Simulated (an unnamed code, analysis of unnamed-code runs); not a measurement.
# The vacancy V_H in MgH2 (P4_2/mnm) at charge 0, part 2 of 2

Wanted: the geometry of V_H at charge 0 in MgH2 (P4_2/mnm), and the states that it brings. We take a cell of 216 host atoms with 1 H taken out.

unnamed code; plane-wave PAW DFT, PBEsol; relaxation and single points of a defect supercell.

So far: Starting point; Relaxing the atoms, PBEsol.

## (3) Single point on the relaxed structure

Level of this step: plane-wave PAW DFT, PBEsol; single point of a neutral defect supercell on the structure relaxed with PBEsol (unnamed code).

This run also reports how far each state near the gap is spread, and the spin density at the nuclei.

q0_M1.point/input.yaml reads:

```yaml
crystal:
  checkpoint: "../q0_M1.relax_smeared.run"
  host: checkpoint
basis:
  ecutwfc: 420
  xc_grid: 2
hamiltonian:
  xc: pbesol
kpoints:
  mp_grid: { grid: [1, 1, 1] }
magnetization:
  spin_polarized: true
  initial_magnetization: 1
  spin_locking: { lock_magnetization: hard }
scf:
  occupations: { method: fermi_dirac, width: 0.01 }
  max_iter: 60
output:
  forces: true
  eigenvalues: true
  charged_corrections:
    epsilon: [4.16, 4.16, 4.21]
    static_epsilon: [11.89, 11.89, 8.5]
    defect_position: [0.315181, 0.518152, 0.625]
  eigenstates: { localisation: true }
  populations: true
  efg: {}
  band_densities: [{ bands: [v1, v1] }, { bands: [c1, c1] }]
  write_density: true
  write_potential: true
  volumetric_format: npy
checkpoint:
  read: "../q0_M1.relax_smeared.run"
  write: "../q0_M1.point.run"
  compress: false
  write_wavefunctions: false
  write_every: 100000
```

Started as:

```
$ dft run input.yaml --threads 4 --pin off --max-ram 15073MiB --backend cpu --events-out ev --progress --plain --runs-dir out
```

Numbers of over 12 decimals in the logs are rounded to 6 here.

Log:

```text
[...]
crystal.checkpoint: the structure is that of <dir>, a `relax` run, at its step 5: its result, under pbesol at a charge of 0 e; 215 atoms read, 0 with a starting moment; crystal.structure_sha256 for this input is
[...]
Crystal: 215 atoms, lattice volume = 2170.466 Å³
Basis set: ecut = 420 eV, 42383 PW (Γ), exchange–correlation on 240×240×180 points (8 copies of the dense FFT grid, shifted against one another)
Bands: 647, of which v1, the nominal top of the filled ones, is band 432 counted from 1 (431 counted from 0)
Symmetry: 1 space group operations
[...]
k-points: 1
[...]
Starting moments: Σ|m| = 1 μB on 215 of 215 sites; this step starts from the density that it was given
[...]
SCF iter   1: F=—  HF=-139942.825467 eV  |F-HF|=—  |Δ(HF+E_count)|=         —  Δρ=5.58e-7 (↑5.49e-7 ↓5.58e-7)  dr2=2.03e-8  dr2_m=4.95e-11  M=1.000 μB ∫|m|=1.046 μB  β_m=0.30  ethr=7.43e-12  ⟨swp⟩=5.0  Hψ=3017  notcnv=0
[...]
SCF iter   2: F=-139942.825467 eV  HF=-139942.825467 eV  |F-HF|=7.36e-9  |Δ(HF+E_count)|=   4.89e-9  Δρ=4.12e-7 (↑4.05e-7 ↓4.12e-7)  dr2=1.14e-8  dr2_m=3.17e-11  M=1.000 μB ∫|m|=1.046 μB  ethr=2.35e-12  ⟨swp⟩=5.0  Hψ=4178  notcnv=0
SCF 1 converged in 2 iterations: F = -139942.825467 eV  dr2 = 1.14e-8
[...]
SCF converged after 2 iterations
Magnetization: 1.0000 μB (432.0000 up, 431.0000 down)
Absolute magnetization: 1.0453 μB (∫|ρ↑−ρ↓|, with the PAW one-centre terms)
[...]
Per-site moments (μB) at R_I (Å): [(8.747133225134096e-5, 0.794929), (1.739403168618624e-5, 0.794839), (1.2669550281761737e-5, 0.795055), [... 212 left out ...]
Free energy (F): -139942.825467 eV
[...]
Internal energy: -139942.825467 eV  (E = F + TS)
E sigma→0 (E₀):  -139942.825467 eV
Fermi energy:    4.725582 (↑ 4.914759, ↓ 3.624682) eV
[...]
--- Forces (eV/Å), atoms counted from 1 ---
  atom   1  Mg     0.00001761    -0.00017774     0.00199667
  atom   2  Mg    -0.00125984     0.00066520     0.00153298
  [... 37 atoms left out ...]
  atom  40  Mg    -0.00314486     0.00297311     0.00523467
  [... 4 atoms left out ...]
  atom  45  H      0.00273972    -0.00217291    -0.00389287
  [... 1 atom left out ...]
  atom  47  H      0.00181621    -0.00449340    -0.00069908
  [... 57 atoms left out ...]
  atom 105  H     -0.00074731     0.00021344    -0.00104140
  [... 2 atoms left out ...]
  atom 108  Mg     0.00151172    -0.00155354     0.00077515
  [... 3 atoms left out ...]
  atom 112  H     -0.00054881     0.00138386     0.00079167
  atom 113  H     -0.00140223     0.00205540     0.00134779
  [... 2 atoms left out ...]
  atom 116  H      0.00022580    -0.00097769    -0.00101207
  [... 7 atoms left out ...]
  atom 124  H      0.00002158    -0.00161768     0.00123071
  [... 9 atoms left out ...]
  atom 134  Mg    -0.00372686     0.00393853    -0.00460464
  [... 81 atoms left out ...]
  max |Σ_I F_I| component: 3.10e-5 eV/Å
--- PAW observables at the nuclei: V_zz in 10²¹ V/m², potentials from the cell's mean, atoms counted from 1 ---
  [... 78 lines on atoms farther from the defect left out ...]
  atom  40  Mg V_zz =    +0.924727   η = 0.1356   by run symmetry: allowed
            electrostatic potential = -1096.992711 V   contact ρ = 7763.207458 e/Å³   contact ρ_s (e/Å³): all electrons +0.791977, valence +0.786826
  [... 8 lines on atoms farther from the defect left out ...]
  atom  45  H  V_zz =    -0.543710   η = 0.6092   by run symmetry: allowed
[...]
atom  47  H  V_zz =    -0.521646   η = 0.3757   by run symmetry: allowed
[...]
atom 105  H  V_zz =    -0.549487   η = 0.6124   by run symmetry: allowed
[...]
atom 108  Mg V_zz =    -0.835462   η = 0.4040   by run symmetry: allowed
[...]
atom 112  H  V_zz =    -0.549252   η = 0.6121   by run symmetry: allowed
[...]
atom 113  H  V_zz =    -0.550005   η = 0.6103   by run symmetry: allowed
[...]
atom 116  H  V_zz =    -0.550314   η = 0.6105   by run symmetry: allowed
[...]
atom 124  H  V_zz =    -0.543680   η = 0.6097   by run symmetry: allowed
[...]
atom 134  Mg V_zz =    +0.926477   η = 0.1356   by run symmetry: allowed
[...]
--- Band table (eV) ---
[...]
--- Löwdin populations: 215 sites ---
  site symbol       q [e]    m [muB]
     0     Mg      8.5610     0.0003
     1     Mg      8.5611     0.0003
  [... 37 atoms left out ...]
    39     Mg      8.6812     0.1306
  [... 4 atoms left out ...]
    44      H      1.6714     0.0118
  [... 1 atom left out ...]
    46      H      1.6688     0.0359
  [... 57 atoms left out ...]
   104      H      1.6722     0.0116
  [... 2 atoms left out ...]
   107     Mg      8.6984     0.1639
  [... 3 atoms left out ...]
   111      H      1.6721     0.0116
   112      H      1.6723     0.0107
  [... 2 atoms left out ...]
   115      H      1.6724     0.0107
  [... 7 atoms left out ...]
   123      H      1.6714     0.0118
  [... 9 atoms left out ...]
   133     Mg      8.6810     0.1305
  [... 81 atoms left out ...]
  spilling = 0.007469 (of n_electrons = 863.000000)
--- Band densities, each state counted as filled ---
  window                                       electrons  max residual (eV)  cut levels
  bands: [v1, v1]                    1.000000 + 1.000000             5.5e-5           0
  bands: [c1, c1]                    1.000000 + 1.000000             6.7e-6           0
```

It took 93 s on 4 threads of Arm Neoverse V1, shared host; peak memory 6.3 GiB.

From eigenstates.tsv, first k-point; energies on the run's zero. The participation number counts the atoms that a state is spread over, of 215; bands count from 0.

```tsv
spin	band	energy (eV)	occupation	participation	largest share on	share
down	425	1.691	1.00	82.8	H93	0.03
down	426	1.692	1.00	82.9	H104	0.03
down	427	1.915	1.00	69.2	H32	0.05
down	428	1.967	1.00	75.2	H142	0.02
down	429	1.970	1.00	74.8	H118	0.03
down	430	1.971	1.00	75.2	H174	0.02
down	431	5.269	0.00	17.4	Mg108	0.13
down	432	5.667	0.00	170.9	Mg75	0.01
down	433	5.673	0.00	166.6	Mg108	0.02
down	434	5.871	0.00	195.2	H30	0.01
down	435	5.873	0.00	194.2	H211	0.01
up	426	1.687	1.00	83.8	H172	0.03
up	427	1.907	1.00	68.3	H32	0.05
up	428	1.965	1.00	74.7	H203	0.03
up	429	1.965	1.00	75.2	H35	0.02
up	430	1.968	1.00	75.1	H78	0.02
up	431	4.182	1.00	12.3	Mg108	0.16
up	432	5.653	0.00	170.6	Mg134	0.01
up	433	5.655	0.00	170.2	Mg108	0.01
up	434	5.857	0.00	199.3	H42	0.01
up	435	5.858	0.00	199.2	H105	0.01
up	436	6.149	0.00	160.7	Mg26	0.01
```

Under PBEsol at the zone centre alone, the highest filled state is spin up, spread over 12 of 215 atoms, and the lowest empty one, 1.09 eV above it, is spin down, spread over 17 of 215 atoms.

Valence electrons by atom (Löwdin), nearest atoms first, with the excess over far atoms of the same element, which can also hold differences between inequivalent host sites (the log counts sites from 0):

```tsv
atom	distance from the centre (Å)	electrons	excess
Mg108	1.90	8.698	0.136
Mg40	1.96	8.681	0.119
Mg134	1.96	8.681	0.119
H47	2.45	1.669	-0.007
H113	2.72	1.672	-0.004
H116	2.72	1.672	-0.004
H112	2.72	1.672	-0.004
H105	2.73	1.672	-0.004
```

The atoms' spheres hold 0.18 of the 1 μB, none over 0.02 μB.

Contact couplings A = (2/3) μ0 ge μB gN μN ρs / (2S h), for each element's most abundant magnetic isotope:

```tsv
atom	isotope	distance from the centre (Å)	contact spin density (e/Å³)	A (MHz)
Mg108	25Mg	1.90	0.903	-36.6
Mg40	25Mg	1.96	0.792	-32.1
Mg134	25Mg	1.96	0.790	-32.1
H47	1H	2.45	0.0404	26.8
H112	1H	2.72	0.0220	14.6
H105	1H	2.73	0.0219	14.5
H124	1H	2.73	0.0211	14.0
H45	1H	2.73	0.0210	13.9
H113	1H	2.72	0.0193	12.8
H116	1H	2.72	0.0193	12.8
```

Spin density in the ab plane at fractional z = 0.625, through the centre, with atoms of Mg and H within 0.45 Å of it.

Values in e/Å³, 13 rows by 16 columns, each cell a mean:
```
0.000 0.000 0.000 0.000 0.000 0.000 0.000 0.000 0.000 0.000 0.000 0.000 0.000 0.000 0.000 0.000
0.000 0.000 0.000 0.000 0.000 0.000 0.000 0.000 0.000 0.000 0.000 0.000 0.000 0.000 0.000 0.000
0.000 0.000 0.000 0.000 0.000 0.000 0.000 0.000 0.000 0.000 0.000 0.000 0.000 0.000 0.000 0.000
0.000 0.001 0.006 0.002 0.001 0.005 0.002 0.000 0.000 0.000 0.000 0.000 0.000 0.000 0.000 0.000
0.000 0.002 0.011 0.004 0.004 0.003 0.001 0.000 0.001 0.000 0.000 0.000 0.000 0.000 0.000 0.000
0.000 0.001 0.000 0.011 0.050 0.042 0.009 0.000 0.001 0.000 0.000 0.000 0.000 0.000 0.000 0.000
0.000 0.003 0.004 0.008 0.049 0.068 0.026 0.001 0.005 0.001 0.000 0.000 0.000 0.000 0.000 0.000
0.000 0.000 0.001 0.000 0.007 0.017 0.006 0.001 0.001 0.000 0.000 0.000 0.000 0.000 0.000 0.000
0.000 0.000 0.000 0.000 0.001 0.003 0.001 0.000 0.000 0.000 0.000 0.000 0.000 0.000 0.000 0.000
0.000 0.000 0.000 0.000 0.000 0.002 0.001 0.000 0.000 0.000 0.000 0.000 0.000 0.000 0.000 0.000
0.000 0.000 0.000 0.000 0.000 0.000 0.000 0.000 0.000 0.000 0.000 0.000 0.000 0.000 0.000 0.000
0.000 0.000 0.000 0.000 0.000 0.000 0.000 0.000 0.000 0.000 0.000 0.000 0.000 0.000 0.000 0.000
0.000 0.000 0.000 0.000 0.000 0.000 0.000 0.000 0.000 0.000 0.000 0.000 0.000 0.000 0.000 0.000
```
Columns run along a (16.2 Å), rows up along b (16.2 Å). Atoms in or near the plane, at fractional coordinates: Mg at (0.08, 0.08), H at (0.17, 0.17), H at (0.32, 0.18), H at (0.00, 0.00), H at (0.18, 0.32), Mg at (0.08, 0.42), H at (0.17, 0.50), H at (0.00, 0.33), H at (0.19, 0.65), Mg at (0.08, 0.75), H at (0.17, 0.83), H at (0.32, 0.85), H at (0.00, 0.67), H at (0.18, 0.98) and more.

Electrostatic potential energy in the ab plane at fractional z = 0.625, through the centre, with atoms of Mg and H within 0.45 Å of it. With pseudopotentials it is smooth inside the atoms' cores, unlike the true potential.

Ten even steps from '0' (-49 eV) to '9' (8 eV), each cell a mean:
```
89999996379988989999995389989989999983599889
99999999999998999999999999989999999999999989
99999999989998899999999889998999999999889988
79999987999994389999978999983499999878999962
88778876899999988778877999999887778868999999
97200489999999986101689999999984003799999999
98621379999999998521589999999987312689999999
57988888899999758988887899999669888887999998
89999997269988989999995389989989999983599889
99999999999999999999999999999999999999999989
99999999989999999999999889998999999999889988
79999987999999999999978999983499999878999962
88778876899999998778877999999887778868999999
97200489999999985001689999999984003799999999
98621379999999998422689999999987312689999999
57988888899999758988887899999669888887999998
89999996379988989999995389989989999983599889
99999999999998999999999999999999999999999989
99999999989998899999999889998999999999889988
79999977999994389999978999983599999878999962
88778876899999988778877999999887778868999999
97200489999999986001689999999984003799999999
98621379999999998411589999999987312689999999
57988888899999758988887899999669888887999998
```
Columns run along a (16.2 Å; values clipped at the 3rd and 97th percentile), rows up along b (16.2 Å). Atoms in or near the plane, at fractional coordinates: Mg at (0.08, 0.08), H at (0.17, 0.17), H at (0.32, 0.18), H at (0.00, 0.00), H at (0.18, 0.32), Mg at (0.08, 0.42), H at (0.17, 0.50), H at (0.00, 0.33), H at (0.19, 0.65), Mg at (0.08, 0.75), H at (0.17, 0.83), H at (0.32, 0.85), H at (0.00, 0.67), H at (0.18, 0.98) and more.

Valence density in the ab plane at fractional z = 0.625, through the centre, with atoms of Mg and H within 0.45 Å of it. It is the smooth field of the valence electrons, not physical close to the nuclei.

Ten steps, logarithmic in the rise over the least value, from '0' (0 e/Å³) to '9' (19 e/Å³), each cell a mean:
```
22100013431000121100023421001121000124321001
00000001111000000000001111000000000001111000
10000000000112210000000000122100000000000122
31000122100023421001232100124320001232100134
11121123210001211221233100001211211232100011
01699411000000003898311000000004996111000000
11478510000000111587310000001112686200000001
33111112210001332101122210002332101122200012
22100013431000121100023421001121000124321001
00000001111000000000001111000000000001111000
10000000000000000000000000122100000000000122
31000122100000000001232100124320001232100134
11121123210000001221233100001211211232100011
01699411000000003897211000000004996111000000
11478510000001111587310000001112686200000001
33111112210001332100122210012332101122200012
22100013431000121100023421001121000124321001
00000001111000000000001111000000000001111000
10000000000112210000000000122100000000001122
31000122100023421001232100124320001232100134
11121123210001211221233100001211211232100011
01699411000000003897311000000004996111000000
11478510000001111587310000001112686200000001
33111112210001332101122210012332101122200012
```
Columns run along a (16.2 Å), rows up along b (16.2 Å). Atoms in or near the plane, at fractional coordinates: Mg at (0.08, 0.08), H at (0.17, 0.17), H at (0.32, 0.18), H at (0.00, 0.00), H at (0.18, 0.32), Mg at (0.08, 0.42), H at (0.17, 0.50), H at (0.00, 0.33), H at (0.19, 0.65), Mg at (0.08, 0.75), H at (0.17, 0.83), H at (0.32, 0.85), H at (0.00, 0.67), H at (0.18, 0.98) and more.

From the caveats of place-levels on the PBEsol run of this state at the zone centre alone, each cut to its opening words:

- charge 0 (1 μB): its only k-point is the zone centre, where a defect's energies can be off by tenths of an eV or more
- charge 0 (1 μB): flagged: stability check not made

## (4) Outcome

| Property | Result |
| --- | --- |
| charge | 0 |
| total moment | 1.00 μB, locked in the input |
| energy gained in the first finished relaxation of this state as set up | 1.33 eV, from the randomly displaced start |
| largest displacement from the ideal sites | 0.03 Å |
| atoms nearest to the centre | Mg 1.90, Mg 1.96, Mg 1.96, H 2.45, H 2.72, H 2.72, H 2.72, H 2.73, H 2.73, H 2.73, H 2.73, H 2.74 Å |
| highest filled state at the first k-point | spin up, spread over 12 of 215 atoms |
| lowest empty state at the first k-point | 1.09 eV above it, spin down, spread over 17 of 215 atoms |
| largest contact hyperfine coupling | -37 MHz (25Mg, Mg108) |

At charge 0 the cell relaxes by 1.33 eV from its start (a figure that depends in part on that start) in its first finished relaxation; after the last one (PBEsol) atoms stand up to 0.03 Å from the ideal sites; at the first k-point the highest filled state is spread over 12 of 215 atoms and the lowest empty one lies 1.09 eV above it. place-levels (PBEsol) holds charge 0 at 1 μB. The energy fell by 1.335 eV from the randomly displaced start; against the sites as typed, H47 ends farthest off, by 0.03 Å, once the mean shift is taken out. Keep in mind: PBEsol makes the gap too small and tends to spread out bound carriers.

[Logs are printed without paths, hosts, clocks, repeated set-up lines and the standing remarks that a program may print on its own settings, such as how far it seeks lower states.]

[Hosts, paths, dates, database ids (printed as entryN), source tags and the programs' standing remarks are cut or masked in the printed files.]

[A defect's name tells the site on which it was built; relaxed atoms can leave that site.]

[For some hosts the program warned that the k-mesh of the response run may be too coarse for force constants and the static dielectric constant; such warnings are not shown here.]
